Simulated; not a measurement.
## InBiSe2S (model structure) sheet: optical absorption

A sheet has no bulk dielectric constant, so the results for InBiSe2S (model structure) are given per area. The cell was made here by substitution or stacking, whether or not such a phase is known.

Method: DFT, PBE, plane-wave PAW, default files, scalar-relativistic, independent-particle optical response without local fields.

Report form: the programs' logs are mostly left out.

### 1. The starting structure

The cell holds 5 atoms: 1 Bi, 1 In, 2 Se and 1 S. Its edges and angles: a = 4.035 Å, b = 4.035 Å, c = 36.934 Å, α = 90.0°, β = 90.0°, γ = 60.0°. The Se of the upper face replaced by S in a single layer of InBiSe3. Vacuum lies along c. The height across the vacuum is the one that the program set for its solve, not the one typed.

### 2. Relaxation

The structure was built or cut out here, so it is relaxed before any spectrum is computed.

This step: DFT, PBE, plane-wave PAW, default files, scalar-relativistic, relaxation.

Input file input.yaml:

```yaml
crystal:
  lattice:
    - [4.03499268, 0.0, 0.0]
    - [2.01749635, 3.49440617, 0.0]
    - [0.0, 0.0, 22.70622217]
  atoms:
    - { symbol: Bi, position: [0.33333333, 0.33333333, 0.42395942] }
    - { symbol: In, position: [0.66666667, 0.66666667, 0.58838353] }
    - { symbol: Se, position: [0.0, 0.0, 0.51001879] }
    - { symbol: Se, position: [0.66666667, 0.66666667, 0.3553934] }
    - { symbol: S, position: [0.33333333, 0.33333333, 0.6446066] }
  periodic: [true, true, false]
kpoints:
  mp_grid: { grid: [8, 8, 1] }
scf:
  occupations: { method: fermi_dirac, width: 0.05 }
hamiltonian:
  xc: pbe
  pseudopotentials: { kind: paw }
output:
  forces: true
  stress: true
relax:
  f_tol: 0.02
  max_steps: 50
  cell: {}
```

Run with:

```bash
> dft run input.yaml --threads 4 --pin off --max-ram 8192MiB --backend cpu --events-out ev --progress --plain --runs-dir out
```

It took 28 s on 4 threads of Arm Neoverse V2, shared host; peak memory 0.9 GiB.

With the open boundary the program solves in a cell lengthened to 36.9 Å along the normal; volumes below are of that cell.

The steps of the relaxation:

```csv
step,energy less that of the first step (eV),largest force component (eV/Å),volume (Å³)
1,0.0000,0.9018,520.76
2,0.0257,0.7857,525.22
3,-0.0832,0.0434,523.53
4,-0.0839,0.0114,521.56
5,-0.0840,0.0048,521.23
6*,-0.0840,0.0048,521.23
```

Relaxation steps marked * repeat the geometry before them on a plane-wave basis chosen anew for their cell, so energy and pressure can jump there. Relaxation step 2 was tried and not accepted.

Forces are held to the 6 operations that the run works with; a distortion that breaks them can't arise in this run.

| cell as run | before | after | change |
| --- | --- | --- | --- |
| a (Å) | 4.035 | 4.037 | +0.0 % |
| b (Å) | 4.035 | 4.037 | +0.0 % |

The atoms that moved most (Å, along periodic axes as changes of fractional coordinates times the final cell, across vacuum about the mean position):

```csv
atom,dx,dy,dz,length
In2,0.000,0.000,0.102,0.102
Se4,0.000,0.000,-0.096,0.096
Se3,0.000,0.000,0.045,0.045
S5,0.000,0.000,-0.028,0.028
Bi1,0.000,0.000,-0.021,0.021
```

The relaxation ends with a largest force component of 0.0048 eV/Å.

### 3. Ground state and bands

The self-consistent density comes first; it also tells whether there is a gap, which decides the occupations and the need for a Drude term.

This step: DFT, PBE, plane-wave PAW, default files, scalar-relativistic, ground state.

Input file input.yaml:

```yaml
crystal:
  lattice:
    - [4.0367982078, -5.8e-09, 0.0]
    - [2.0183991089, 3.495969795, 0.0]
    - [0.0, 0.0, 36.9338783474]
  atoms:
    - { symbol: Bi, position: [0.3333333333, 0.3333333333, 0.2600648435] }
    - { symbol: In, position: [0.6666666667, 0.6666666667, 0.3644752193] }
    - { symbol: Se, position: [0.0, 0.0, 0.3147544965] }
    - { symbol: Se, position: [0.6666666667, 0.6666666667, 0.2158815799] }
    - { symbol: S, position: [0.3333333333, 0.3333333333, 0.3955222609] }
  periodic: [true, true, false]
kpoints:
  mp_grid: { grid: [8, 8, 1] }
  band_path:
    path:
      - [0.0, 0.0, 0.0]
      - [0.0, -0.5, 0.0]
      - [0.33333333, -0.33333333, 0.0]
      - [0.0, 0.0, 0.0]
    npoints: 20
scf:
  occupations: { method: fermi_dirac, width: 0.05 }
  n_extra_bands: 9
hamiltonian:
  xc: pbe
  pseudopotentials: { kind: paw }
output:
  forces: true
  stress: true
  populations: true
  write_bands: true
  write_density: true
  write_potential: true
  elf: true
  volumetric_format: npy
```

Wall time 19 s (4 threads); peak memory 1.4 GiB; 76 s of CPU time.

Read-outs, printed or worked out from the files:

```
free energy                  : -29836.7809 eV
Fermi energy                 : -5.424 eV
gap by band count            : 1.149 eV
electrons                    : 66
symmetry operations          : 6
gap on the path              : 1.108 eV
least direct gap on the path : 1.493 eV
```

There is a gap, 1.11 eV on the path, so no carriers' term is needed.

Electronic bands along the path, in eV, zero at the Fermi level; v1 is the highest filled band, c1 the lowest empty one:

```
  point     v4     v3     v2     v1    c1    c2    c3    c4
      Γ  -1.61  -1.13  -1.13  -0.98  0.52  1.62  2.06  2.06
halfway  -2.13  -1.43  -1.14  -1.14  1.09  2.03  2.60  2.97
      M  -2.58  -1.84  -1.41  -1.29  0.71  1.73  2.72  3.17
halfway  -2.60  -2.31  -1.46  -1.05  1.14  2.19  2.48  3.54
      K  -2.52  -2.38  -1.75  -0.88  1.14  2.16  3.32  3.42
halfway  -2.38  -1.85  -1.25  -0.75  1.31  2.10  2.48  3.23
      Γ  -1.61  -1.13  -1.13  -0.98  0.52  1.62  2.06  2.06
```

Electrostatic potential energy in the ca plane at fractional y = 0.333, with atoms of Bi and S within 0.2 Å of it. With pseudopotentials it is smooth inside the atoms' cores, unlike the true potential.

Ten even steps from '0' (-45 eV) to '9' (0 eV), each cell a mean:
```
99999999999999999998889988999888888888999999
99999999999999999998889999999888887788999999
99999999999999999998889999999888888888999999
99999999999999999999988877889999988888999999
99999999999999999999987534689999999987679999
99999999999999999999975100268999999862137999
99999999999999999999872000058999999830205999
99999999999999999999872000048999999830204899
99999999999999999999974000268999999851027999
99999999999999999999987423688999999986678999
99999999999999999999988877889999998888899999
```
Atoms in or near the plane, at fractional coordinates: Bi at (0.26, 0.33), S at (0.40, 0.33).

ELF in the ca plane at fractional y = 0.333, with atoms of Bi and S within 0.2 Å of it. It is the smooth field of the valence electrons, not physical close to the nuclei.

Ten even steps from '0' (0.00) to '9' (0.92), each cell a mean:
```
00000000000000013577765311135777421122221000
00000000000000024677775310146787521111100000
00000000000000024677765311136777421122211000
00000000000000012456653333223565311245665321
00000000000000000123333444432232112478888753
00000000000000000001124433442100003788799975
00000000000000000000134211443100014784179986
00000000000000000000134221343100014783169986
00000000000000000001124323442100003788689975
00000000000000000123333444432222112578998753
00000000000000002356553333223565311246665421
```
Atoms in or near the plane, at fractional coordinates: Bi at (0.26, 0.33), S at (0.40, 0.33).

### 4. Spectrum

The spectrum is a sum over vertical transitions between filled and empty bands at the fixed density, so many empty bands are needed.

This step: DFT, PBE, plane-wave PAW, default files, scalar-relativistic, independent-particle optical response without local fields.

input.yaml, the sections that differ from step 3:

```yaml
kpoints:
  mp_grid: { grid: [8, 8, 1] }
scf:
  occupations: { method: fixed }
output:
  optics:
    e_range: [0, 12]
    de: 0.05
    sigma: 0.05
    nscf_kmesh: { grid: [12, 12, 1] }
    bands: { spectra_wanted_up_to: 12 }
# crystal, hamiltonian: as in step 3
```

It took 1.8 min on 4 threads; peak memory 1.7 GiB.

Numbers from this step:

```
static polarisability along x                         : 10.35 Å
onset (0.5 % absorbance, or the direct gap if higher) : 1.560 eV
strongest absorbance peak                             : 3.297 eV
peak absorbance                                       : 30.89 %
least direct gap on the mesh                          : 1.493 eV
bands summed                                          : 94
spectra valid up to                                   : 18.30 eV
program's estimate of the k-sum error in Im epsilon   : 0.08 %
electrons in the f-sum                                : 29.67
```

The absorbance of the free sheet, E ∥ x or y has structure finer than the step of the table below, so its rows give means over 0.5 eV, whole bins alone (the curve runs from 0 to 12 eV). Peaks (eV: height): 2.10: 22.8, 3.05: 28.1, 3.30: 30.9, 4.50: 21.5, 5.55: 13.4, 7.70: 18.7.

Absorbance of the free sheet, E ∥ x or y against photon energy; means over each step:

```csv
photon energy (eV),"absorbance of the free sheet, E ∥ x or y (%)"
1.0,0
1.5,2.02
2.0,14.9
2.5,13.4
3.0,22.0
3.5,27.3
4.0,19.6
4.5,17.1
5.0,10.7
5.5,10.4
6.0,11.1
6.5,10.9
7.0,11.3
7.5,16.2
8.0,16.1
8.5,12.2
9.0,10.5
9.5,9.55
10.0,7.91
10.5,7.10
11.0,7.17
11.5,6.73
```

The Im polarisability per area, E ∥ x or y has structure finer than the step of the table below, so its rows give means over 0.5 eV, whole bins alone (the curve runs from 0 to 12 eV). Peaks (eV: height): 1.70: 8.26, 2.05: 23.2, 3.00: 21.5, 3.30: 22.5, 4.50: 9.78.

The Im polarisability per area, E ∥ x or y by photon energy; means over each step:

photon energy (eV), Im polarisability per area, E ∥ x or y (Å) and a bar:
```
      1.0        0.0 
      1.5        2.1 ###
      2.0       14.3 ########################
      2.5        9.9 #################
      3.0       15.5 ##########################
      3.5       17.8 ##############################
      4.0        9.9 #################
      4.5        7.4 ############
      5.0        3.8 ######
      5.5        3.3 ######
      6.0        3.3 ######
      6.5        3.0 #####
      7.0        2.9 #####
      7.5        4.1 #######
      8.0        3.8 ######
      8.5        2.6 ####
      9.0        2.1 ###
      9.5        1.8 ###
     10.0        1.4 ##
     10.5        1.1 ##
     11.0        1.1 ##
     11.5        1.0 ##
```

Re polarisability per area, E ∥ x or y against photon energy:

```
photon energy (eV)  Re polarisability per area, E ∥ x or y (Å)
               0.0                                        10.3
               0.5                                        10.7
               1.0                                        12.0
               1.5                                        16.8
               2.0                                        23.9
               2.5                                        8.44
               3.0                                        13.2
               3.5                                       -2.08
               4.0                                       -5.88
               4.5                                       -4.31
               5.0                                       -4.13
               5.5                                      -0.520
               6.0                                       -1.35
               6.5                                      -0.818
               7.0                                      -0.317
               7.5                                      -0.587
               8.0                                       -2.02
               8.5                                       -2.70
               9.0                                       -2.09
               9.5                                       -2.11
              10.0                                       -1.78
              10.5                                       -1.47
              11.0                                       -1.43
              11.5                                       -1.37
              12.0                                       -1.30
```

### 5. Static response with local fields

Perturbation theory gives the static response with local fields and the functional's kernel, and it needs no empty bands.

This step: DFT, PBE, plane-wave PAW, default files, scalar-relativistic, static field response by perturbation theory with local fields.

Edit input.yaml of step 4 so:

```diff
@@ -19,8 +19,2 @@
   pseudopotentials: { kind: paw }
-output:
-  optics:
-    e_range: [0, 12]
-    de: 0.05
-    sigma: 0.05
-    nscf_kmesh: { grid: [12, 12, 1] }
-    bands: { spectra_wanted_up_to: 12 }
+dielectric: {}
```

It took 2 min on 4 threads; peak memory 2.8 GiB.

This step gave:

- static polarisability along x: 9.694 Å

Polarisability per area with local fields (Å):

```
9.69 0.00 0.00
0.00 9.69 0.00
0.00 0.00 0.67
```

Diagonal elements. Born, by row:

```
atom  Z*xx (e)  Z*yy (e)  Z*zz (e)
 Bi1     5.501     5.501     0.217
 In2     4.601     4.601     0.339
 Se3    -4.103    -4.103     -0.27
 Se4     -3.56     -3.56    -0.101
  S5    -2.439    -2.439    -0.185
```

The principal values of the polarisability per area with local fields are 0.67, 9.69 and 9.69 Å.

### 6. What came out

```json
{"gap on the path": "1.11 eV", "least direct gap on the path": "1.49 eV", "static polarisability along x": "10.3 Å", "onset (0.5 % absorbance, or the direct gap if higher)": "1.56 eV", "strongest absorbance peak": "3.30 eV", "peak absorbance": "30.9 %", "static polarisability along x (static response with local fields)": "9.69 Å"}
```

At this level (PBE, independent particles) the InBiSe2S sheet has a static in-plane polarisability of 10.35 Å (9.69 Å with local fields) and absorbs 20.6 % of green light at normal incidence. The gap is indirect (1.11 eV), so absorption without phonons can begin only at the direct gap of 1.49 eV. In the base run the highest peak of the absorbance is 30.9 % of normally incident light, at 3.30 eV (E ∥ x, up to 12 eV). With local fields and the functional's kernel the static response is 9.69 against 10.3 for independent particles (-6 %). In the base spectrum excitons and phonon-assisted transitions are missing, and so are local fields; PBE gaps are as a rule too small, which pulls the onset down and the polarisability up, while the missing spin-orbit coupling works the other way with such heavy atoms. In the base run ε includes the program's bounded estimate of what the bands above those summed add. Spin-orbit coupling is left out although heavy atoms are present. In the base run the cell is 36.9 Å high, and the in-plane polarisability is (ε − 1) times that height over 4π; a run in another cell uses its own height.

[Logs are printed without paths, hosts, clocks, repeated set-up lines and the standing remarks that a program may print on its own settings, such as how far it seeks lower states.]

[Hosts, paths, dates, database ids (printed as entryN), source tags and the programs' standing remarks are cut or masked in the printed files.]
